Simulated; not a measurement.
# The self-interstitial C_i (10-fold void) in C (Fd-3m) at charge +2

One charge state (+2) of a self-interstitial in C (Fd-3m), run in a cell of 128 host atoms with 1 C put in.

Method: plane-wave PAW DFT, PBEsol; relaxation and single points of a defect supercell at fixed charge in a uniform background.

**1. Set-up**

The cell holds 129 atoms: 129 C. Its edges and angles: a = 10.052 Å, b = 10.052 Å, c = 10.052 Å, α = 60.0°, β = 60.0°, γ = 60.0°. It derives from C (space group Fd-3m). Nearest the centre at fractional (0.188, 0.688, 0.688): C129 at 0.00 Å, C63 at 1.54 Å, C31 at 1.54 Å, C61 at 1.54 Å, C55 at 1.54 Å, C56 at 1.78 Å, C62 at 1.78 Å, C32 at 1.78 Å. The cell carries charge +2.

The host's dielectric constants go in as inputs: 5.87 for the electrons alone, 5.87 with the ions, from a response run on this crystal (DFPT, PBEsol) at that run's own cell.

The cell's shortest repeat is 10.1 Å.

**2. Relaxation, PBEsol**

Each atom starts 0.05 Å or so off its site in a random direction: a symmetric start keeps its symmetry, and would miss off-centre moves and Jahn–Teller distortions. Forces are taken at one point at (¼, ¼, ¼). The cell holds 2 electrons fewer than the neutral one, with a uniform background that keeps it neutral on the whole.

File qp2.relax/input.yaml:

```yaml
crystal:
  lattice:
    - [0.0, 7.107606, 7.107606]
    - [7.107606, 0.0, 7.107606]
    - [7.107606, 7.107606, 0.0]
  atoms:
    - { symbol: C, position: [0.0, 0.0, 0.0] }
    - { symbol: C, position: [0.0625, 0.0625, 0.0625] }
[... 2 atom lines left out ...]
    - { symbol: C, position: [0.0, 0.0, 0.5] }
    - { symbol: C, position: [0.0625, 0.0625, 0.5625] }
    - { symbol: C, position: [0.0, 0.0, 0.75] }
[... 9 atom lines left out ...]
    - { symbol: C, position: [0.0, 0.5, 0.0] }
    - { symbol: C, position: [0.0625, 0.5625, 0.0625] }
[... 3 atom lines left out ...]
    - { symbol: C, position: [0.0625, 0.5625, 0.5625] }
    - { symbol: C, position: [0.0, 0.5, 0.75] }
    - { symbol: C, position: [0.0625, 0.5625, 0.8125] }
    - { symbol: C, position: [0.0, 0.75, 0.0] }
[... 3 atom lines left out ...]
    - { symbol: C, position: [0.0, 0.75, 0.5] }
    - { symbol: C, position: [0.0625, 0.8125, 0.5625] }
    - { symbol: C, position: [0.0, 0.75, 0.75] }
    - { symbol: C, position: [0.0625, 0.8125, 0.8125] }
[... 2 atom lines left out ...]
    - { symbol: C, position: [0.25, 0.0, 0.25] }
[... 1 atom line left out ...]
    - { symbol: C, position: [0.25, 0.0, 0.5] }
[... 1 atom line left out ...]
    - { symbol: C, position: [0.25, 0.0, 0.75] }
[... 1 atom line left out ...]
    - { symbol: C, position: [0.25, 0.25, 0.0] }
[... 5 atom lines left out ...]
    - { symbol: C, position: [0.25, 0.25, 0.75] }
    - { symbol: C, position: [0.3125, 0.3125, 0.8125] }
    - { symbol: C, position: [0.25, 0.5, 0.0] }
    - { symbol: C, position: [0.3125, 0.5625, 0.0625] }
[... 2 atom lines left out ...]
    - { symbol: C, position: [0.25, 0.5, 0.5] }
    - { symbol: C, position: [0.3125, 0.5625, 0.5625] }
    - { symbol: C, position: [0.25, 0.5, 0.75] }
    - { symbol: C, position: [0.3125, 0.5625, 0.8125] }
    - { symbol: C, position: [0.25, 0.75, 0.0] }
[... 1 atom line left out ...]
    - { symbol: C, position: [0.25, 0.75, 0.25] }
    - { symbol: C, position: [0.3125, 0.8125, 0.3125] }
    - { symbol: C, position: [0.25, 0.75, 0.5] }
    - { symbol: C, position: [0.3125, 0.8125, 0.5625] }
    - { symbol: C, position: [0.25, 0.75, 0.75] }
    - { symbol: C, position: [0.3125, 0.8125, 0.8125] }
[... 14 atom lines left out ...]
    - { symbol: C, position: [0.5, 0.25, 0.75] }
[... 5 atom lines left out ...]
    - { symbol: C, position: [0.5, 0.5, 0.5] }
    - { symbol: C, position: [0.5625, 0.5625, 0.5625] }
    - { symbol: C, position: [0.5, 0.5, 0.75] }
[... 3 atom lines left out ...]
    - { symbol: C, position: [0.5, 0.75, 0.25] }
[... 1 atom line left out ...]
    - { symbol: C, position: [0.5, 0.75, 0.5] }
[... 1 atom line left out ...]
    - { symbol: C, position: [0.5, 0.75, 0.75] }
[... 7 atom lines left out ...]
    - { symbol: C, position: [0.75, 0.0, 0.75] }
[... 10 atom lines left out ...]
    - { symbol: C, position: [0.8125, 0.5625, 0.0625] }
[... 6 atom lines left out ...]
    - { symbol: C, position: [0.75, 0.75, 0.0] }
[... 5 atom lines left out ...]
    - { symbol: C, position: [0.75, 0.75, 0.75] }
    - { symbol: C, position: [0.8125, 0.8125, 0.8125] }
    - { symbol: C, position: [0.1875, 0.6875, 0.6875] }
  host:
    repeats: [4, 4, 4]
    atoms:
      - { symbol: C, position: [0.0, 0.0, 0.0] }
      - { symbol: C, position: [0.25, 0.25, 0.25] }
total_charge: 2
basis:
  ecutwfc: 420
  xc_grid: 2
hamiltonian:
  xc: pbesol
kpoints:
  mp_grid: { grid: [1, 1, 1], shift: [0.25, 0.25, 0.25] }
scf:
  occupations: { method: fixed }
  max_iter: 80
output:
  forces: true
  charged_corrections:
    epsilon: 5.87
    static_epsilon: 5.87
    defect_position: [0.1875, 0.6875, 0.6875]
relax:
  f_tol: 0.02
  max_steps: 80
  random_displacement: { amplitude: 0.05, seed: 6623 }
checkpoint:
  write: "../qp2.relax.run"
  compress: false
  write_wavefunctions: true
  write_every: 100000
```

Started as:

```bash
dft run input.yaml --threads 8 --pin off --max-ram 22609MiB --backend cpu --events-out ev --progress --plain --runs-dir out
```

Numbers of over 12 decimals in the logs are rounded to 6 here.

The program printed:

```text
[... repeated set-up lines and file paths are left out, and long positions are rounded to six places ...]
Engine: dft, aarch64-unknown-linux-gnu
Pseudopotentials: kind: paw
Pseudopotential: C, paw, valence charge 4, recommended cutoff 420 eV (normal), C.paw
Functional definition: PBEsol
  exchange = pbesol_x
  correlation = pbesol_c
Crystal: 129 atoms, lattice volume = 718.125 Å³
Basis set: ecut = 420 eV, 14163 PW (Γ), exchange–correlation on 144×144×144 points (8 copies of the dense FFT grid, shifted against one another)
Bands: 386, of which v1, the nominal top of the filled ones, is band 257 counted from 1 (256 counted from 0)
Symmetry: 1 space group operations
k-points: 1
Non-local potential: C, projectors of the file, l = 0: 2, l = 1: 2, l = 2: 1
PAW form: soft (Blöchl's): semilocal exchange-correlation on the pseudo side does not see the compensation charge
PAW frozen core: C, regenerated for the run's functional, and the local potential with it (the file was generated under x = pbe(κ = 0.804, μ = 0.219515), c = pbe(β = 0.066725))
PAW one-centre angular grid: C, 110 points (default); XC on 64 Gauss nodes
Initial density: superposition of atomic densities (neutral atoms scaled as one to the charged cell's electrons: chi_scale 0, normalization atom), corrected by the library's trained network
Initial wavefunctions: pseudopotential atomic-orbital guess
Functional: x = pbesol(κ = 0.804, μ = 0.123457), c = pbesol(β = 0.046)
SCF iter   1: F=—  HF=-31818.713279 eV  |F-HF|=—  |Δ(HF+E_count)|=         —  Δρ=8.71e-3  dr2=7.03e-1  ethr=1.77e-3  ⟨swp⟩=5.0  Hψ=1307  notcnv=0  defer=126
preconditioner: auto → Resta (q_TF=auto, 2.580 Å⁻¹)  ε∞=4.4  [insulator: Δε(μ)=1.973 eV  Ē_g=17.012 eV  n_scr=180 (ndim 8)  ℏωp=31.4 eV  f_vac=0.000  ε∞_Penn≈4.4]
SCF iter   2: F=—  HF=-31818.570863 eV  |F-HF|=—  |Δ(HF+E_count)|=   1.42e-1  Δρ=3.85e-3  dr2=9.54e-2  ethr=1.37e-4  ⟨swp⟩=4.0  Hψ=656  notcnv=0  defer=127
SCF iter   3: F=—  HF=-31818.551599 eV  |F-HF|=—  |Δ(HF+E_count)|=   1.93e-2  Δρ=1.25e-3  dr2=8.42e-3  ethr=1.86e-5  ⟨swp⟩=2.0  Hψ=522  notcnv=0  defer=127
SCF iter   4: F=—  HF=-31818.549325 eV  |F-HF|=—  |Δ(HF+E_count)|=   2.27e-3  Δρ=2.77e-4  dr2=5.66e-4  ethr=1.64e-6  ⟨swp⟩=3.0  Hψ=645  notcnv=0  defer=127
SCF iter   5: F=—  HF=-31818.549301 eV  |F-HF|=—  |Δ(HF+E_count)|=   2.40e-5  Δρ=8.71e-5  dr2=4.91e-5  ethr=1.10e-7  ⟨swp⟩=2.0  Hψ=419  notcnv=0  defer=127
SCF iter   6: F=-31818.549308 eV  HF=-31818.549308 eV  |F-HF|=2.90e-7  |Δ(HF+E_count)|=   6.94e-6  Δρ=2.37e-5  dr2=3.08e-6  ethr=1.95e-9  ⟨swp⟩=4.0  Hψ=950  notcnv=0
SCF 1 converged in 6 iterations: F = -31818.549308 eV  dr2 = 3.08e-6
  greatest PAW one-centre occupation: 0.841 electrons in one spin orbital (limit 2), on the C atom at site 128 (counted from 0), in its partial waves of l = 0
relax step   1: F+E_penalty+E_count = -31818.54930752 eV  Δ(F+E_penalty+E_count) = +0.000e0 eV  max|allowed force component| = 6.975e0 eV/Å  Δτ_max = 0.0000 Å  (6 SCF iters, dr2 threshold 1.00e-5 eV, accepted)
[... the SCF cycles and remarks between the steps are left out from here to the last step ...]
relax step   2: F+E_penalty+E_count = -31825.78105283 eV  Δ(F+E_penalty+E_count) = -7.232e0 eV  max|allowed force component| = 3.673e0 eV/Å  Δτ_max = 0.0776 Å  (5 SCF iters, dr2 threshold 1.00e-4 eV, accepted)
relax step   3: F+E_penalty+E_count = -31827.49540931 eV  Δ(F+E_penalty+E_count) = -1.714e0 eV  max|allowed force component| = 9.588e-1 eV/Å  Δτ_max = 0.2000 Å  (5 SCF iters, dr2 threshold 1.00e-4 eV, accepted)
relax step   4: F+E_penalty+E_count = -31828.17300633 eV  Δ(F+E_penalty+E_count) = -6.776e-1 eV  max|allowed force component| = 3.060e0 eV/Å  Δτ_max = 0.2000 Å  (5 SCF iters, dr2 threshold 6.26e-5 eV, accepted)
relax step   5: F+E_penalty+E_count = -31829.05055877 eV  Δ(F+E_penalty+E_count) = -8.776e-1 eV  max|allowed force component| = 3.456e0 eV/Å  Δτ_max = 0.1964 Å  (5 SCF iters, dr2 threshold 1.00e-4 eV, accepted)
relax step   6: F+E_penalty+E_count = -31829.87912299 eV  Δ(F+E_penalty+E_count) = -8.286e-1 eV  max|allowed force component| = 2.366e0 eV/Å  Δτ_max = 0.1948 Å  (5 SCF iters, dr2 threshold 1.00e-4 eV, accepted)
relax step   7: F+E_penalty+E_count = -31830.19137997 eV  Δ(F+E_penalty+E_count) = -3.123e-1 eV  max|allowed force component| = 1.550e0 eV/Å  Δτ_max = 0.0818 Å  (5 SCF iters, dr2 threshold 1.00e-4 eV, accepted)
relax step   8: F+E_penalty+E_count = -31830.84447737 eV  Δ(F+E_penalty+E_count) = -6.531e-1 eV  max|allowed force component| = 3.922e0 eV/Å  Δτ_max = 0.2000 Å  (6 SCF iters, dr2 threshold 1.00e-4 eV, accepted)
relax step   9: F+E_penalty+E_count = -31831.76372566 eV  Δ(F+E_penalty+E_count) = -9.192e-1 eV  max|allowed force component| = 2.517e0 eV/Å  Δτ_max = 0.2000 Å  (6 SCF iters, dr2 threshold 1.00e-4 eV, accepted)
relax step  10: F+E_penalty+E_count = -31832.44545874 eV  Δ(F+E_penalty+E_count) = -6.817e-1 eV  max|allowed force component| = 1.394e0 eV/Å  Δτ_max = 0.2000 Å  (6 SCF iters, dr2 threshold 1.00e-4 eV, accepted)
relax step  11: F+E_penalty+E_count = -31833.04357550 eV  Δ(F+E_penalty+E_count) = -5.981e-1 eV  max|allowed force component| = 7.299e-1 eV/Å  Δτ_max = 0.2000 Å  (6 SCF iters, dr2 threshold 1.00e-4 eV, accepted)
relax step  12: F+E_penalty+E_count = -31832.48232467 eV  Δ(F+E_penalty+E_count) = +5.613e-1 eV  max|allowed force component| = 3.785e0 eV/Å  Δτ_max = 0.1904 Å  (6 SCF iters, dr2 threshold 1.00e-4 eV, rejected (line search))
relax step  13: F+E_penalty+E_count = -31833.17439379 eV  Δ(F+E_penalty+E_count) = -1.308e-1 eV  max|allowed force component| = 2.977e-1 eV/Å  Δτ_max = 0.0476 Å  (8 SCF iters, accepted)
relax step  14: F+E_penalty+E_count = -31833.18116760 eV  Δ(F+E_penalty+E_count) = -6.774e-3 eV  max|allowed force component| = 1.747e-1 eV/Å  Δτ_max = 0.0261 Å  (5 SCF iters, dr2 threshold 1.48e-5 eV, accepted)
relax step  15: F+E_penalty+E_count = -31833.18123237 eV  Δ(F+E_penalty+E_count) = -6.477e-5 eV  max|allowed force component| = 1.689e-1 eV/Å  Δτ_max = 0.0169 Å  (5 SCF iters, dr2 threshold 5.08e-6 eV, accepted)
relax step  16: F+E_penalty+E_count = -31833.18447791 eV  Δ(F+E_penalty+E_count) = -3.246e-3 eV  max|allowed force component| = 3.175e-2 eV/Å  Δτ_max = 0.0078 Å  (4 SCF iters, dr2 threshold 9.81e-6 eV, accepted)
SCF iter   1: F=—  HF=-31833.185314 eV  |F-HF|=—  |Δ(HF+E_count)|=         —  Δρ=1.35e-4  dr2=9.98e-5  ethr=1.63e-7  ⟨swp⟩=4.0  Hψ=729  notcnv=0  defer=127
SCF iter   2: F=—  HF=-31833.184514 eV  |F-HF|=—  |Δ(HF+E_count)|=   8.00e-4  Δρ=6.19e-5  dr2=1.50e-5  ethr=1.94e-8  ⟨swp⟩=2.0  Hψ=439  notcnv=0  defer=120
SCF iter   3: F=—  HF=-31833.184509 eV  |F-HF|=—  |Δ(HF+E_count)|=   4.35e-6  Δρ=1.58e-5  dr2=2.65e-6  ethr=2.93e-9  ⟨swp⟩=2.0  Hψ=468  notcnv=0  defer=120
SCF iter   4: F=—  HF=-31833.184509 eV  |F-HF|=—  |Δ(HF+E_count)|=   3.53e-7  Δρ=6.17e-6  dr2=3.17e-7  ethr=5.16e-10  ⟨swp⟩=2.0  Hψ=523  notcnv=0  defer=120
SCF iter   5: F=-31833.184509 eV  HF=-31833.184509 eV  |F-HF|=5.77e-9  |Δ(HF+E_count)|=   4.14e-8  Δρ=1.73e-6  dr2=1.78e-8  ethr=1.95e-11  ⟨swp⟩=4.0  Hψ=949  notcnv=0
SCF 17 converged in 5 iterations: F = -31833.184509 eV  dr2 = 1.78e-8
relax step  17: F+E_penalty+E_count = -31833.18450884 eV  Δ(F+E_penalty+E_count) = -3.093e-5 eV  max|allowed force component| = 1.558e-2 eV/Å  Δτ_max = 0.0009 Å  (5 SCF iters, accepted)
NSCF: frozen V_eff on 1 k-points
the band table was solved once a step of the walk had ended and its energy, with any forces and stress, was formed, with the checks that follow a solve (1789 applications of the Hamiltonian). They found nothing against the state; [...]
SCF converged after 5 iterations
Free energy (F): -31833.184509 eV
Harris-Foulkes:  -31833.184509 eV  (|F-HF|=5.77e-9)
Internal energy: -31833.184509 eV  (E = F + TS)
E sigma→0 (E₀):  -31833.184509 eV
Fermi energy:    13.414509 eV
--- Per-component energies (eV) ---
  E_band       = 2307.035321
  E_kinetic    = 11913.384111
  E_local      = -7814.766726  (includes V_loc(G=0)·N_el)
  E_nonlocal   = 3452.545177
  E_hartree    = 1700.391784
  E_xc         = -6233.891791
  E_vxc        = -7762.049188  (∫ρ·V_xc dr)
  E_paw        = -12304.345379  (= ΣΔE_a)
  E_vpaw       = -882.862526  (= ΣTr[D̂ρ^β])
  E_aug_tail   = 0.001117  (compensation charges beyond the density's cutoff)
  E_ewald      = -22549.224767
  E_core_change = 2.721965  (= ΣΔE_core)
  E_smearing   = -0.000000  (= −TS)
  E_closure    = 0.000000  (closes the sum)
  E_deformation_potential = 43.944979  (in the stress; not in F)
  Σ components = -31833.184509   (vs F -31833.184509, Δ=0.00e0)
--- Forces (eV/Å), atoms counted from 1 ---
  atom   1  C     -0.00017282    -0.00135364     0.00024310
  atom   2  C     -0.00001025    -0.00031786     0.00090884
  [... 21 atoms left out ...]
  atom  24  C     -0.00035582    -0.00273190     0.00046707
  [... 5 atoms left out ...]
  atom  30  C      0.00085546     0.00337804    -0.00271015
  atom  31  C     -0.00137117     0.00343374     0.00139606
  atom  32  C     -0.00776928     0.00532837     0.00019659
  [... 22 atoms left out ...]
  atom  55  C     -0.00943997    -0.00748297    -0.00831122
  atom  56  C     -0.00199225     0.01202442     0.00324889
  [... 4 atoms left out ...]
  atom  61  C      0.00477438     0.00743495    -0.00440308
  atom  62  C      0.00584989     0.00282955    -0.00240644
  atom  63  C     -0.01182422     0.00214518    -0.00574168
  [... 65 atoms left out ...]
  atom 129  C      0.01557998    -0.01395826     0.00848426
  max |Σ_I F_I| component: 4.72e-5 eV/Å
--- Charged-cell corrections in eV (Makov–Payne, q = +2.000 e, ε = 5.870) ---
  F (periodic)     = -31833.184509  (uncorrected; the corrections below are reported, never added to it)
  E_corr1          = +1.582401  (monopole, q²α_M/2εL)
  F Makov-Payne    = -31831.602108  (F + E_corr1; no measured alignment; for a localised charge, not one spread in a band: unchecked)
  no potential alignment in this run, which stands beside a crystal: run the host's input off dft write-host-input, and read the two finished runs by dft place-levels (neither reads a slab, a wire or a sheet, whose cell leaves a vacuum)
--- Band table (eV) ---
  k-point 0: bands = ["-8.5224", "-7.5188", "-6.9794", "-6.7437", [... 378 left out ...] "24.4778", "24.5526", "24.5545", "24.5871"]
--- Relaxed structure (17 steps of the walk, 16 accepted, 0 SCFs on fresh bases) ---
  F+E_penalty+E_count = -31833.18450884 eV   max|allowed force component| = 1.558e-2 eV/Å
  atoms:
    - { symbol: C, position: [0.000330, 0.000492, -0.001735] }
    - { symbol: C, position: [0.062574, 0.063461, 0.060576] }
    [... 21 atoms left out ...]
    - { symbol: C, position: [0.051623, 0.567312, 0.809460] }
    [... 5 atoms left out ...]
    - { symbol: C, position: [0.059746, 0.815939, 0.558477] }
    - { symbol: C, position: [-0.006460, 0.755007, 0.746576] }
    - { symbol: C, position: [0.051318, 0.822641, 0.808993] }
    [... 22 atoms left out ...]
    - { symbol: C, position: [0.237776, 0.505949, 0.736551] }
    - { symbol: C, position: [0.357852, 0.517575, 0.856579] }
    [... 4 atoms left out ...]
    - { symbol: C, position: [0.247829, 0.755006, 0.492277] }
    - { symbol: C, position: [0.310236, 0.822615, 0.550083] }
    - { symbol: C, position: [0.236575, 0.771822, 0.735376] }
    [... 65 atoms left out ...]
    - { symbol: C, position: [0.266830, 0.610010, 0.765546] }
```

The job ended after 2.1 min (8 threads of Arm Neoverse V2, shared host; peak memory 1.9 GiB; 15 min of CPU time).

Relaxation path:

```csv
step,energy less that of the first step (eV),largest force component (eV/Å)
1,0.0000,6.9753
2,-7.2317,3.6732
3,-8.9461,0.9588
4,-9.6237,3.0603
5,-10.5013,3.4559
6,-11.3298,2.3659
7,-11.6421,1.5498
8,-12.2952,3.9225
9,-13.2144,2.5169
10,-13.8962,1.3938
11,-14.4943,0.7299
12,-13.9330,3.7850
13,-14.6251,0.2977
14,-14.6319,0.1747
15,-14.6319,0.1689
16,-14.6352,0.0318
17,-14.6352,0.0156
```

Relaxation step 12 was tried and not accepted.

The atoms that moved most (Å, from the sites as typed, ahead of the random displacement, the mean shift of all atoms taken out):

```csv
atom,dx,dy,dz,length
C129,0.008,1.117,0.009,1.118
C56,-0.002,0.635,-0.001,0.635
C63,0.055,-0.200,0.055,0.215
C55,-0.049,-0.184,-0.049,0.196
C87,-0.056,0.168,0.045,0.182
C49,0.045,0.168,-0.055,0.182
C32,0.051,-0.106,-0.012,0.118
C62,-0.012,-0.105,0.051,0.118
```

The largest force component ends at 0.0156 eV/Å, within the tolerance of 0.02 eV/Å. The energy fell by 14.64 eV, counted from the randomly displaced start.

Neighbours of C129 at the end:

```csv
atom,distance (Å)
C56,1.294
C63,1.391
C55,1.400
C49,2.169
C87,2.169
C62,2.192
C32,2.193
C54,2.200
C24,2.201
```

Among the bonds that opened: C56–C55 1.54 to 2.16 Å; C56–C63 1.54 to 2.18 Å.

Among the atoms that came to bonding distance: C56–C129 1.29 Å (from 1.78).

(Continued in part 2 of 2.)

[Logs are printed without paths, hosts, clocks, repeated set-up lines and the standing remarks that a program may print on its own settings, such as how far it seeks lower states.]

[Hosts, paths, dates, database ids (printed as entryN), source tags and the programs' standing remarks are cut or masked in the printed files.]

[A defect's name tells the site on which it was built; relaxed atoms can leave that site.]

[For some hosts the program warned that the k-mesh of the response run may be too coarse for force constants and the static dielectric constant; such warnings are not shown here.]
